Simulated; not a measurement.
# The vacancy V_N in Si3N4 (P6_3/m) at charge 0

How does the lattice of Si3N4 (P6_3/m) respond to V_N at charge 0, and which states lie at the filling edge? The model is a cell of 210 host atoms with 1 N taken out.

Main program and level: unnamed code; plane-wave PAW DFT, PBEsol and HSE06; relaxation and single points of a defect supercell.

Report form: the programs' logs are mostly left out.

### 1. The starting structure

The cell holds 209 atoms: 90 Si and 119 N. Its edges and angles: a = 13.206 Å, b = 13.206 Å, c = 14.551 Å, α = 90.0°, β = 90.0°, γ = 120.0°. It derives from Si3N4 (space group P6_3/m). Nearest the centre at fractional (0.576, 0.453, 0.550): Si142 at 1.74 Å, Si101 at 1.74 Å, Si98 at 1.74 Å, N104 at 2.78 Å, N164 at 2.82 Å, N123 at 2.82 Å, N157 at 2.82 Å, N116 at 2.82 Å.

Known beforehand: the electronic dielectric constant, (4.29, 4.29, 4.37), and the static one, (8.29, 8.29, 8.25), computed on the host (DFPT, PBEsol).

The cell's shortest repeat is 13.2 Å.

The total moment is held at 1 μB.

### 2. Geometry, PBEsol

Random displacements of about 0.04 Å break the site symmetry at the start, so that the relaxation can reach a distorted minimum if there is one. Forces are taken at one point at (¼, ¼, ¼). The electron count is odd, so at least one spin is unpaired; this run locks the moment at 1 μB.

The input, q0_M1.relax/input.yaml:

```yaml
crystal:
  lattice:
    - [11.43668372, 6.60297242, 0.0]
    - [-11.43668372, 6.60297242, 0.0]
    - [0.0, 0.0, 2.91025635]
  atoms:
    - { symbol: Si, position: [0.019501, 0.806555, 0.75] }
    - { symbol: Si, position: [0.352834, 0.473222, 0.75] }
    - { symbol: Si, position: [0.686167, 0.139889, 0.75] }
    - { symbol: Si, position: [0.212945, 0.019501, 0.25] }
    - { symbol: Si, position: [0.546278, 0.686167, 0.25] }
    - { symbol: Si, position: [0.879612, 0.352834, 0.25] }
    - { symbol: Si, position: [0.139889, 0.453722, 0.25] }
    - { symbol: Si, position: [0.473222, 0.120388, 0.25] }
    - { symbol: Si, position: [0.806555, 0.787055, 0.25] }
    - { symbol: Si, position: [0.193445, 0.212945, 0.75] }
    - { symbol: Si, position: [0.526778, 0.879612, 0.75] }
    - { symbol: Si, position: [0.860111, 0.546278, 0.75] }
    - { symbol: Si, position: [0.120388, 0.647166, 0.75] }
    - { symbol: Si, position: [0.453722, 0.313833, 0.75] }
    - { symbol: Si, position: [0.787055, 0.980499, 0.75] }
    - { symbol: Si, position: [0.313833, 0.860111, 0.25] }
    - { symbol: Si, position: [0.647166, 0.526778, 0.25] }
    - { symbol: Si, position: [0.980499, 0.193445, 0.25] }
    - { symbol: "N", position: [0.0, 0.666667, 0.75] }
    - { symbol: "N", position: [0.333333, 0.333333, 0.75] }
    - { symbol: "N", position: [0.666667, 0.0, 0.75] }
    - { symbol: "N", position: [0.0, 0.333333, 0.25] }
    - { symbol: "N", position: [0.333333, 0.0, 0.25] }
    - { symbol: "N", position: [0.666667, 0.666667, 0.25] }
    - { symbol: "N", position: [0.213458, 0.456533, 0.75] }
    - { symbol: "N", position: [0.546792, 0.123199, 0.75] }
    - { symbol: "N", position: [0.880125, 0.789866, 0.75] }
    - { symbol: "N", position: [0.090259, 0.880125, 0.25] }
    - { symbol: "N", position: [0.423592, 0.546792, 0.25] }
    - { symbol: "N", position: [0.756926, 0.213458, 0.25] }
    - { symbol: "N", position: [0.123199, 0.576408, 0.25] }
    - { symbol: "N", position: [0.456533, 0.243074, 0.25] }
    - { symbol: "N", position: [0.789866, 0.909741, 0.25] }
    - { symbol: "N", position: [0.210134, 0.090259, 0.75] }
    - { symbol: "N", position: [0.543467, 0.756926, 0.75] }
    - { symbol: "N", position: [0.876801, 0.423592, 0.75] }
    - { symbol: "N", position: [0.119875, 0.210134, 0.25] }
    - { symbol: "N", position: [0.453208, 0.876801, 0.25] }
    - { symbol: "N", position: [0.786542, 0.543467, 0.25] }
    - { symbol: "N", position: [0.243074, 0.786542, 0.75] }
    - { symbol: "N", position: [0.576408, 0.453208, 0.75] }
    - { symbol: "N", position: [0.909741, 0.119875, 0.75] }
  supercell: [1, 1, 5]
  defects: [{ vacancy: 124 }]
basis:
  ecutwfc: 420
  xc_grid: 2
hamiltonian:
  xc: pbesol
  pseudopotentials: { kind: paw, paw: { folder: soft_1 }, xc_functional: pbe }
kpoints:
  mp_grid: { grid: [1, 1, 1], shift: [0.25, 0.25, 0.25] }
magnetization:
  spin_polarized: true
  initial_magnetization: 1
  spin_locking: { lock_magnetization: hard }
scf:
  occupations: { method: fixed }
  max_iter: 60
output:
  forces: true
  charged_corrections:
    epsilon: [4.29, 4.29, 4.37]
    static_epsilon: [8.29, 8.29, 8.25]
    defect_position: [0.576408, 0.453209, 0.55]
relax:
  f_tol: 0.02
  max_steps: 60
  random_displacement: { amplitude: 0.04, seed: 2439 }
checkpoint:
  write: "../q0_M1.relax.run"
  compress: false
  write_wavefunctions: true
  write_every: 100000
```

Launch:

```
dft run input.yaml --threads 32 --pin off --max-ram 84787MiB --backend cuda --events-out ev --progress --plain --runs-dir out --max-vram 78GiB
```

Wall time 17 s (1 × NVIDIA GB200 with 32 threads of Arm Neoverse V2, shared host); peak memory 3.7 GiB; 59 s of CPU time.

The steps of the relaxation:

| step | energy less that of the first step (eV) | largest force component (eV/Å) |
| --- | --- | --- |
| 1 | 0.0000 | 2.8106 |
| 2 | -3.8084 | 1.5754 |
| 3 | -5.7488 | 0.3319 |
| 4 | -5.8137 | 0.0992 |
| 5 | -5.8241 | 0.0704 |
| 6 | -5.8256 | 0.0455 |
| 7 | -5.8263 | 0.0103 |
| 8 | -5.8263 | 0.0103 |

The atoms that moved most (Å, from the sites as typed, ahead of the random displacement):

| atom | dx | dy | dz | length |
| --- | --- | --- | --- | --- |
| Si98 | -0.015 | 0.228 | -0.089 | 0.245 |
| Si101 | -0.008 | -0.174 | 0.004 | 0.175 |
| N157 | 0.007 | 0.154 | -0.070 | 0.169 |
| N123 | -0.010 | -0.111 | 0.032 | 0.116 |
| N108 | 0.027 | -0.084 | 0.044 | 0.099 |
| N104 | 0.022 | 0.088 | -0.012 | 0.091 |
| N83 | -0.003 | -0.028 | -0.082 | 0.087 |
| N166 | -0.021 | 0.016 | 0.078 | 0.083 |

The largest force component ends at 0.0103 eV/Å, within the tolerance of 0.02 eV/Å. The energy fell by 5.83 eV, counted from the randomly displaced start.

Neighbours of the ideal centre at the end:

| atom | distance (Å) |
| --- | --- |
| Si98 | 1.514 |
| Si101 | 1.648 |
| Si142 | 1.767 |
| N157 | 2.663 |
| N104 | 2.693 |
| N123 | 2.717 |
| N108 | 2.757 |
| N164 | 2.796 |
| N116 | 2.808 |

### 3. Single point

The energy is taken again at the zone centre alone, on the same structure.

The sampling is now the zone centre alone.

The input, q0_M1.gamma/input.yaml:

```yaml
crystal:
  checkpoint: "../q0_M1.relax.run"
  host: checkpoint
basis:
  ecutwfc: 420
  xc_grid: 2
hamiltonian:
  xc: pbesol
  pseudopotentials: { kind: paw, paw: { folder: soft_1 }, xc_functional: pbe }
kpoints:
  mp_grid: { grid: [1, 1, 1] }
magnetization:
  spin_polarized: true
  initial_magnetization: 1
  spin_locking: { lock_magnetization: hard }
scf:
  occupations: { method: fixed }
  max_iter: 60
output:
  forces: true
  charged_corrections:
    epsilon: [4.29, 4.29, 4.37]
    static_epsilon: [8.29, 8.29, 8.25]
    defect_position: [0.576408, 0.453209, 0.55]
  eigenvalues: true
checkpoint:
  read: "../q0_M1.relax.run"
  write: "../q0_M1.gamma.run"
  compress: false
  write_wavefunctions: false
  write_every: 100000
```

It took 2.6 s on 1 × NVIDIA GB200 with 32 threads; peak memory 1.6 GiB; 7.2 s of CPU time.

Under PBEsol at the zone centre alone the largest force component on this structure is 0.01 eV/Å. Filled and empty levels lie 0.76 eV apart.

The largest moments in the atoms' spheres: Si142 0.08, Si101 0.04, N149 0.03, N166 0.03, N83 0.03, N116 0.03 μB.

### 4. Levels and charges at this geometry

This run also reports how far each state near the gap is spread, and the spin density at the nuclei.

The sampling is now one point at (¼, ¼, ¼).

q0_M1.quarter/input.yaml, as its differences from q0_M1.gamma/input.yaml of step 3:

```diff
@@ -10,3 +10,3 @@
 kpoints:
-  mp_grid: { grid: [1, 1, 1] }
+  mp_grid: { grid: [1, 1, 1], shift: [0.25, 0.25, 0.25] }
 magnetization:
@@ -25,5 +25,7 @@
   eigenvalues: true
+  eigenstates: { localisation: true }
+  efg: {}
 checkpoint:
   read: "../q0_M1.relax.run"
-  write: "../q0_M1.gamma.run"
+  write: "../q0_M1.quarter.run"
   compress: false
```

The job ended after 7.9 s (1 × NVIDIA GB200 with 32 threads; peak memory 3 GiB).

From eigenstates.tsv, first k-point; energies on the run's zero. The participation number counts the atoms that a state is spread over, of 209; bands count from 0.

| spin | band | energy (eV) | occupation | participation | largest share on | share |
| --- | --- | --- | --- | --- | --- | --- |
| down | 471 | 7.662 | 1.00 | 33.6 | N24 | 0.08 |
| down | 472 | 7.774 | 1.00 | 47.1 | N187 | 0.06 |
| down | 473 | 7.795 | 1.00 | 36.1 | N147 | 0.05 |
| down | 474 | 7.807 | 1.00 | 83.4 | N191 | 0.04 |
| down | 475 | 7.854 | 1.00 | 90.9 | N24 | 0.03 |
| down | 476 | 7.861 | 1.00 | 60.6 | N107 | 0.04 |
| down | 477 | 10.335 | 0.00 | 7.4 | Si142 | 0.29 |
| down | 478 | 11.336 | 0.00 | 9.0 | Si98 | 0.23 |
| down | 479 | 12.044 | 0.00 | 15.6 | Si98 | 0.19 |
| down | 480 | 12.612 | 0.00 | 169.9 | Si85 | 0.01 |
| down | 481 | 12.626 | 0.00 | 169.9 | Si168 | 0.01 |
| up | 472 | 7.765 | 1.00 | 44.5 | N187 | 0.07 |
| up | 473 | 7.794 | 1.00 | 37.0 | N147 | 0.05 |
| up | 474 | 7.803 | 1.00 | 87.2 | N62 | 0.03 |
| up | 475 | 7.852 | 1.00 | 106.1 | N24 | 0.03 |
| up | 476 | 7.857 | 1.00 | 59.6 | N107 | 0.04 |
| up | 477 | 9.575 | 1.00 | 7.6 | Si142 | 0.28 |
| up | 478 | 11.174 | 0.00 | 9.0 | Si98 | 0.23 |
| up | 479 | 11.887 | 0.00 | 14.0 | Si98 | 0.20 |
| up | 480 | 12.607 | 0.00 | 178.3 | Si85 | 0.01 |
| up | 481 | 12.621 | 0.00 | 175.7 | Si127 | 0.01 |
| up | 482 | 12.637 | 0.00 | 183.1 | Si55 | 0.01 |

Under PBEsol at one point at (¼, ¼, ¼), the highest filled state is spin up, spread over 8 of 209 atoms, and the lowest empty one, 0.76 eV above it, is spin down, spread over 7 of 209 atoms.

The largest moments in the atoms' spheres: Si142 0.08, Si101 0.04, N149 0.03, N166 0.03, N83 0.03, N116 0.03 μB.

Isotropic hyperfine couplings from the contact spin densities (Fermi contact term with core polarisation, no dipolar part), the largest:

| atom | isotope | distance from the centre (Å) | contact spin density (e/Å³) | A (MHz) |
| --- | --- | --- | --- | --- |
| Si142 | 29Si | 1.77 | 4.84 | -636.9 |
| Si101 | 29Si | 1.65 | 2.22 | -292.2 |
| Si184 | 29Si | 4.51 | 0.216 | -28.5 |
| Si59 | 29Si | 4.50 | 0.201 | -26.5 |
| N83 | 14N | 2.99 | 0.393 | 18.8 |
| N166 | 14N | 2.99 | 0.367 | 17.6 |
| Si137 | 29Si | 4.41 | 0.116 | -15.3 |
| N116 | 14N | 2.81 | 0.304 | 14.6 |
| N164 | 14N | 2.80 | 0.241 | 11.5 |
| Si98 | 29Si | 1.51 | 0.0869 | -11.4 |

### 5. Single point on the relaxed structure

Defect states can disperse in a cell of this size, so the energy is taken again at a 2×2×2 shifted mesh, on the relaxed structure.

The sampling is now a 2×2×2 shifted mesh.

q0_M1.mesh/input.yaml, as its differences from q0_M1.quarter/input.yaml of step 4:

```diff
@@ -10,3 +10,3 @@
 kpoints:
-  mp_grid: { grid: [1, 1, 1], shift: [0.25, 0.25, 0.25] }
+  mp_grid: { grid: [2, 2, 2], shift: [0.5, 0.5, 0.5] }
 magnetization:
@@ -25,7 +25,5 @@
   eigenvalues: true
-  eigenstates: { localisation: true }
-  efg: {}
 checkpoint:
   read: "../q0_M1.relax.run"
-  write: "../q0_M1.quarter.run"
+  write: "../q0_M1.mesh.run"
   compress: false
```

It took 7.7 s on 1 × NVIDIA GB200 with 32 threads; peak memory 2.1 GiB; 45 s of CPU time.

Under PBEsol at a 2×2×2 shifted mesh the largest force component on this structure is 0.01 eV/Å. Filled and empty levels lie 0.75 eV apart.

The largest moments in the atoms' spheres: Si142 0.08, Si101 0.04, N149 0.03, N166 0.03, N83 0.03, N116 0.03 μB.

### 6. Levels and charges at this geometry, HSE06

Exact exchange opens the gap and lessens the self-interaction that spreads bound carriers; this run is a single point, since a relaxation would cost many times more. This run also reports how far each state near the gap is spread, and the spin density at the nuclei.

The sampling is now the zone centre alone.

The input, q0_M1.hyb/input.yaml:

```yaml
crystal:
  checkpoint: "../q0_M1.relax.run"
  host: checkpoint
basis:
  ecutwfc: 420
  xc_grid: 2
hamiltonian:
  xc: hse06
  pseudopotentials: { kind: paw, paw: { folder: soft_1 } }
kpoints:
  mp_grid: { grid: [1, 1, 1] }
magnetization:
  spin_polarized: true
  initial_magnetization: 1
  spin_locking: { lock_magnetization: hard }
scf:
  occupations: { method: fixed }
  max_iter: 60
output:
  forces: true
  charged_corrections:
    epsilon: [4.29, 4.29, 4.37]
    static_epsilon: [8.29, 8.29, 8.25]
    defect_position: [0.576408, 0.453209, 0.55]
  eigenvalues: true
  eigenstates: { localisation: true }
  efg: {}
checkpoint:
  read: "../q0_M1.relax.run"
  write: "../q0_M1.hyb.run"
  compress: false
  write_wavefunctions: false
  write_every: 100000
```

Elapsed: 35 s, on 1 × NVIDIA GB200 with 32 threads; peak memory 3.8 GiB.

Under HSE06 at the zone centre alone the largest force component on this structure is 0.37 eV/Å, so it isn't at rest in these settings.

Under HSE06 at the zone centre alone, the highest filled state is spin up, spread over 7 of 209 atoms, and the lowest empty one, 1.91 eV above it, is spin down, spread over 7 of 209 atoms.

The largest moments in the atoms' spheres: Si142 0.09, Si101 0.04, N149 0.03, N166 0.03, N83 0.03, N116 0.03 μB.

Isotropic hyperfine couplings from the contact spin densities (Fermi contact term with core polarisation, no dipolar part), the largest:

| atom | isotope | distance from the centre (Å) | contact spin density (e/Å³) | A (MHz) |
| --- | --- | --- | --- | --- |
| Si142 | 29Si | 1.77 | 5.26 | -692.1 |
| Si101 | 29Si | 1.65 | 2.23 | -294.2 |
| Si184 | 29Si | 4.51 | 0.169 | -22.2 |
| Si59 | 29Si | 4.50 | 0.151 | -19.9 |
| N83 | 14N | 2.99 | 0.401 | 19.2 |

### 7. Single point

Exact exchange opens the gap and lessens the self-interaction that spreads bound carriers; this run is a single point, since a relaxation would cost many times more.

The sampling is now one point at (¼, ¼, ¼).

q0_M1.hybq/input.yaml, as its differences from q0_M1.hyb/input.yaml of step 6:

```diff
@@ -10,3 +10,3 @@
 kpoints:
-  mp_grid: { grid: [1, 1, 1] }
+  mp_grid: { grid: [1, 1, 1], shift: [0.25, 0.25, 0.25] }
 magnetization:
@@ -25,7 +25,5 @@
   eigenvalues: true
-  eigenstates: { localisation: true }
-  efg: {}
 checkpoint:
   read: "../q0_M1.relax.run"
-  write: "../q0_M1.hyb.run"
+  write: "../q0_M1.hybq.run"
   compress: false
```

Wall time 56 s (1 × NVIDIA GB200 with 32 threads); peak memory 7.8 GiB.

Under HSE06 at one point at (¼, ¼, ¼) the largest force component on this structure is 0.38 eV/Å, so it isn't at rest in these settings. Filled and empty levels lie 1.90 eV apart, against 0.76 eV under PBEsol at the same k-points.

The largest moments in the atoms' spheres: Si142 0.09, Si101 0.04, N149 0.03, N166 0.03, N83 0.03, N116 0.03 μB.

From the caveats of place-levels on the HSE06 run of this state at one point at (¼, ¼, ¼), each cut to its opening words:

- charge 0 (1 μB): flagged: stability check not made

### 8. What came out

| Item | Value |
| --- | --- |
| charge | 0 |
| total moment | 1.00 μB, locked in the input |
| energy gained in the first finished relaxation of this state as set up | 5.83 eV, from the randomly displaced start |
| largest displacement from the ideal sites (PBEsol) | 0.24 Å |
| atoms nearest to the centre (PBEsol) | Si 1.51, Si 1.65, Si 1.77, N 2.66, N 2.69, N 2.72, N 2.76 Å |
| largest moment in an atom's sphere (PBEsol, zone centre alone) | 0.08 μB on Si142, 1.8 Å from the centre |
| highest filled state at the first k-point (PBEsol, one point at (¼, ¼, ¼)) | spin up, spread over 8 of 209 atoms |
| lowest empty state at the first k-point (PBEsol, one point at (¼, ¼, ¼)) | 0.76 eV above it, spin down, spread over 7 of 209 atoms |
| largest moment in an atom's sphere (PBEsol, one point at (¼, ¼, ¼)) | 0.08 μB on Si142, 1.8 Å from the centre |
| largest contact hyperfine coupling (PBEsol, one point at (¼, ¼, ¼)) | -637 MHz (29Si, Si142) |
| largest moment in an atom's sphere (PBEsol, 2×2×2 shifted mesh) | 0.08 μB on Si142, 1.8 Å from the centre |
| highest filled state at the first k-point (HSE06, zone centre alone) | spin up, spread over 7 of 209 atoms |
| lowest empty state at the first k-point (HSE06, zone centre alone) | 1.91 eV above it, spin down, spread over 7 of 209 atoms |
| largest moment in an atom's sphere (HSE06, zone centre alone) | 0.09 μB on Si142, 1.8 Å from the centre |
| largest moment in an atom's sphere (HSE06, one point at (¼, ¼, ¼)) | 0.09 μB on Si142, 1.8 Å from the centre |

**Reading.** At charge 0 the cell relaxes by 5.83 eV from its start (a figure that depends in part on that start) in its first finished relaxation; after the last one (PBEsol) atoms stand up to 0.24 Å from the ideal sites; at the first k-point (PBEsol, one point at (¼, ¼, ¼)) the highest filled state is spread over 8 of 209 atoms and the lowest empty one lies 0.76 eV above it. place-levels (HSE06) holds charge 0 at 1 μB, and puts (+1/0) at 2.49 eV above the valence top, with a gap of 5.78 eV. The energy fell by 5.826 eV from the randomly displaced start; against the sites as typed, Si98 ends farthest off, by 0.24 Å. Under HSE06 at the zone centre alone the largest force component on this structure is 0.37 eV/Å, so it isn't at rest in these settings. Limits (PBEsol results): one k-point off the zone centre stands for the whole zone; PBEsol makes the gap too small and tends to spread out bound carriers.

[Logs are printed without paths, hosts, clocks, repeated set-up lines and the standing remarks that a program may print on its own settings, such as how far it seeks lower states.]

[Hosts, paths, dates, database ids (printed as entryN), source tags and the programs' standing remarks are cut or masked in the printed files.]

[A defect's name tells the site on which it was built; relaxed atoms can leave that site.]

[For some hosts the program warned that the k-mesh of the response run may be too coarse for force constants and the static dielectric constant; such warnings are not shown here.]
